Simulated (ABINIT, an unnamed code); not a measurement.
# TlCl (Pm-3m): Bethe-Salpeter spectra with ABINIT, part 3 of 3

Aim: the absorption spectrum of TlCl (Pm-3m) with electron-hole interaction, and what each part of the kernel does.

ABINIT 10.8.3 and the unnamed code; PBE and many-body steps on it, plane waves. Known limits of the many-body steps: not at the basis limit; exchange with frozen shells missing; no spin-orbit coupling; coarse k mesh; bindings not settled in the k mesh.

So far. Step 12 (Empty states on the mesh, 6×6×6 mesh, 24 bands): On this mesh the gap is 2.304 eV.

The database entry behind the starting cell differs from later determinations by our own check (0.1 to 0.3 % short, probably kX units), so it need not match the best structure at ambient conditions.

**14. Two recursion steps**

Level of this step: Bethe-Salpeter equation on PBE with a scissors shift, plane waves, norm-conserving pseudopotentials (ABINIT).

Contents of run.abi:

```
acell 3*1.0 Angstrom
rprim 
  3.834000000000 0.000000000000 0.000000000000
  0.000000000000 3.834000000000 0.000000000000
  0.000000000000 0.000000000000 3.834000000000
ntypat 2
znucl 81 17
natom 2
typat 1 2
xred 
  0.000000000000 0.000000000000 0.000000000000
  0.500000000000 0.500000000000 0.500000000000
pp_dirpath "pseudos"
pseudos "Tl.upf, Cl.upf"
ecut 27
ngkpt 4 4 4
nshiftk 1
shiftk 0 0 0
kptopt 1
chksymbreak 0
istwfk *1
occopt 1
irdwfk 1
optdriver 99
bs_calctype 1
mbpt_sciss 1.053 eV
bs_loband 8
nband 13
bs_exchange_term 1
bs_coulomb_term 11
bs_coupling 0
bs_algorithm 2
bs_freq_mesh 0 6 0.05 eV
zcut 0.15 eV
ecuteps 4
ecutwfn 13.5
inclvkb 2
irdscr 1
bs_haydock_niter 2
indata_prefix "in"
outdata_prefix "out"
tmpdata_prefix "tmp"
```

On the command line:

```sh
$ OMP_NUM_THREADS=1 mpirun -n 4 abinit run.abi > log
```

Numbers of over 12 decimals in the logs are rounded to 6 here.

Output:

```text
.Version 10.8.3 of ABINIT. v10.8.2 released Aug 2026.

 Symmetries : space group Pm -3 m (#221); Bravais cP (primitive cubic)
[... echo of the input left out ...]
== DATASET  1 ==================================================================
-   mpi_nproc: 4, omp_nthreads: 1 (-1 if OMP is not activated)

--- !DatasetInfo
iteration_state: {dtset: 1, }
dimensions: {natom: 2, nkpt: 10, mband: 13, nsppol: 1, nspinor: 1, nspden: 1, mpw: 920, }
cutoff_energies: {ecut:  13.5, pawecutdg:  -1.0, }
electrons: {nelect:   2.00000000E+01, charge:   0.00000000E+00, occopt:   1.00000000E+00, tsmear:   1.00000000E-02, }

 Exciton: Calculation of dielectric properties by solving the Bethe-Salpeter equation
 in frequency domain and reciprocal space on a transitions basis set.
 Based on a program developed by L. Reining, V. Olevano, F. Sottile,
 S. Albrecht, and G. Onida. Incorporated in ABINIT by M. Giantomassi.

.Using double precision arithmetic ; gwpc =  8

[... cell and pseudopotentials left out ...]
--------------------------------------------------------------------------------

 ==== K-mesh for the wavefunctions ====
 Number of points in the irreducible wedge :    10
[... list of points left out ...]
 Together with 48 symmetry operations and time-reversal symmetry
 yields    64 points in the full Brillouin Zone.

 ==== Q-mesh for the screening function ====
 Number of points in the irreducible wedge :    10
[... list of points left out ...]
 Together with 48 symmetry operations and time-reversal symmetry
 yields    64 points in the full Brillouin Zone.

 vcoul_init : cutoff-mode = AUXILIARY_FUNCTION
 q-points for optical limit:   1
     1)      0.000010    0.000020    0.000030
 setmesh: FFT mesh size selected  =    20x   20x   20
          total number of points  =         8000
[...]
q = (  1.153111  0.000000  0.000000) [r.l.u.]
 q = (  0.000000  1.153111  0.000000) [r.l.u.]
 q = (  0.000000  0.000000  1.153111) [r.l.u.]
 q = (  1.153111  0.000000  0.000000) [r.l.u.]
 q = (  0.000000  1.153111  0.000000) [r.l.u.]
 q = (  0.000000  0.000000  1.153111) [r.l.u.]
 Number of electrons calculated from density =   19.9670; Expected =   20.0000
 average of density, n =  0.052500
 r_s =    1.6567
 omega_plasma =   22.1022 [eV]

. Writing resonant excitonic Hamiltonian on file out_BSR; file size=   0.00 [Gb].
 Writing KS-RPA macroscopic dielectric function without local fields to file: out_RPA_NLF_MDF
 Writing GW-RPA macroscopic dielectric function without local fields to file: out_GW_NLF_MDF
 WARNING: Haydock algorithm did not converge within   2.00E-02 after 2 iterations.
 WARNING: Haydock algorithm did not converge within   2.00E-02 after 2 iterations.
 WARNING: Haydock algorithm did not converge within   2.00E-02 after 2 iterations.
 WARNING: Haydock algorithm did not converge within   2.00E-02 after 2 iterations.
 WARNING: Haydock algorithm did not converge within   2.00E-02 after 2 iterations.
 WARNING: Haydock algorithm did not converge within   2.00E-02 after 2 iterations.
 Writing EXC Macroscopic dielectric function to file: out_EXC_MDF

 Macroscopic dielectric function:
 omega [eV] <KS_RPA_nlf>  <GW_RPA_nlf>  <BSE>
   0.0000   5.1830   0.0000   4.3516   0.0000   3.4484   0.0000
   0.0500   5.1838   0.0046   4.3519   0.0019   3.4476  -0.0053
   0.1000   5.1861   0.0092   4.3529   0.0038   3.4450  -0.0106
[...]
0.4000   5.2327   0.0387   4.3718   0.0154   3.3909  -0.0475
   0.4500   5.2462   0.0441   4.3773   0.0174   3.3744  -0.0552

== END DATASET(S) ==============================================================
================================================================================

 -outvars: echo values of variables after computation  --------
           etotal      0.0000000000E+00
            nband          13
             nkpt          10
          spgroup         221
 [... the other variables as echoed above ...]

 Calculation completed.
```

The run ended normally, though the input holds a fault or crude settings.

The fault put into this input: two recursion steps.

**15. The runs together**

```tsv
run	mesh	transitions	broadening (eV)	direct gap (eV)	lowest state (eV)	binding (eV)	mesh cell's term (eV)	tallest peak (eV)	height
excitons	4×4×4	768	0.15	3.136	2.677	0.459	0.486	5.05	19.6
triplet (no exchange term)	4×4×4	768	0.15	3.136	2.650	0.486	0.486	-	-
beyond Tamm-Dancoff	4×4×4	768	0.15	3.136	2.680	0.456	0.486	5.05	19.1
model screening	4×4×4	768	0.15	3.136	-	-	0.502	5.10	18.3
shifted k mesh (4×4×4)	4×4×4	768	0.15	3.603	-	-	0.502	5.60	12.0
denser, shifted k mesh (6×6×6)	6×6×6	2592	0.15	3.357	-	-	0.334	5.55	12.9
```

**16. Results**

```json
{
  "excitons": "lowest state 2.677 eV (not settled in the k mesh)",
  "triplet (no exchange term)": "lowest state 2.650 eV (not settled in the k mesh)",
  "beyond Tamm-Dancoff": "lowest state 2.680 eV (not settled in the k mesh)",
  "model screening": "tallest peak 5.1 eV",
  "shifted k mesh (4×4×4)": "tallest peak 5.6 eV",
  "denser, shifted k mesh (6×6×6)": "tallest peak 5.5 eV"
}
```

On the 4×4×4 mesh the lowest exciton lies at 2.677 eV, 0.459 eV below the direct gap; one cell of the mesh carries a screened Coulomb term of 0.49 eV, so this binding is not shown settled. Triplet (no exchange term), against «excitons (4×4×4)»: the lowest state moves by −0.027 eV (keys changed: bs_exchange_term and bs_freq_mesh). Triplets are dark. Beyond Tamm-Dancoff, against «excitons (4×4×4)»: the lowest state stays within 0.01 eV (keys changed: bs_coupling and bs_freq_mesh). Model screening, against «excitons (4×4×4)»: the tallest peak goes from 5.05 eV to 5.10 eV (keys changed: bs_coulomb_term, bs_algorithm, irdscr, mdf_epsinf, irdden, bs_haydock_niter and bs_haydock_tol). Shifted k mesh (4×4×4), against «model screening (4×4×4)»: the tallest peak goes from 5.10 eV to 5.60 eV (keys changed: shiftk, kptopt, bs_freq_mesh and ecuteps). Denser, shifted k mesh (6×6×6), against «shifted k mesh (4×4×4)»: the tallest peak goes from 5.60 eV to 5.55 eV (keys changed: ngkpt and bs_freq_mesh). For «beyond Tamm-Dancoff» the program prints the energy to 0.01 eV alone, so further digits and smaller shifts mean nothing. A rigid shift treats all transitions alike. In the G0W0 table the openings from the upper filled bands to the empty bands at the same k run from +0.99 to +1.65 eV (median +1.37), where the shift is +1.05 eV, so peaks stand off by such differences. Lines within a few meV of each other can be one level split by numerical noise, or distinct levels. Screening is static and electronic alone, and only transitions inside the band window count. The 4×4×4 mesh is coarse for this cell, which bears on the long-range parts of exchange and screening. Where an edge is built on 6p states of lead, bismuth or thallium, scalar-relativistic gaps usually stand too wide, by a few tenths to over one eV. The norm-conserving file of at least one element keeps a d shell over frozen s and p shells of the same row. Exchange with those shells is missing from the self-energy, an error of 0.3 to 0.9 eV in cases checked, whose sign depends on which edge lies on those atoms. The many-body steps are scalar-relativistic: spin-orbit coupling is not in them.

[Paths, hosts, dates, memory and timing lines, banners, echoed tables and standing remarks are left out of the program output.]

[Logs are printed without paths, hosts, clocks, repeated set-up lines and the standing remarks that a program may print on its own settings, such as how far it seeks lower states.]

[Runs of the session that timed out or met a known fault of the program may be left out.]

[Hosts, paths, dates, database ids (printed as entryN), source tags and the programs' standing remarks are cut or masked in the printed files.]

[G0W0 gaps are taken among the corrected bands and points alone; a level outside them can change the order at an edge.]

[Where the unnamed code stands beside ABINIT at settings called matched, ABINIT's density can come from a denser mesh and the files from another edition; pairs whose starting gaps differed by over 0.03 eV were left out, so agreement reads better than it is.]
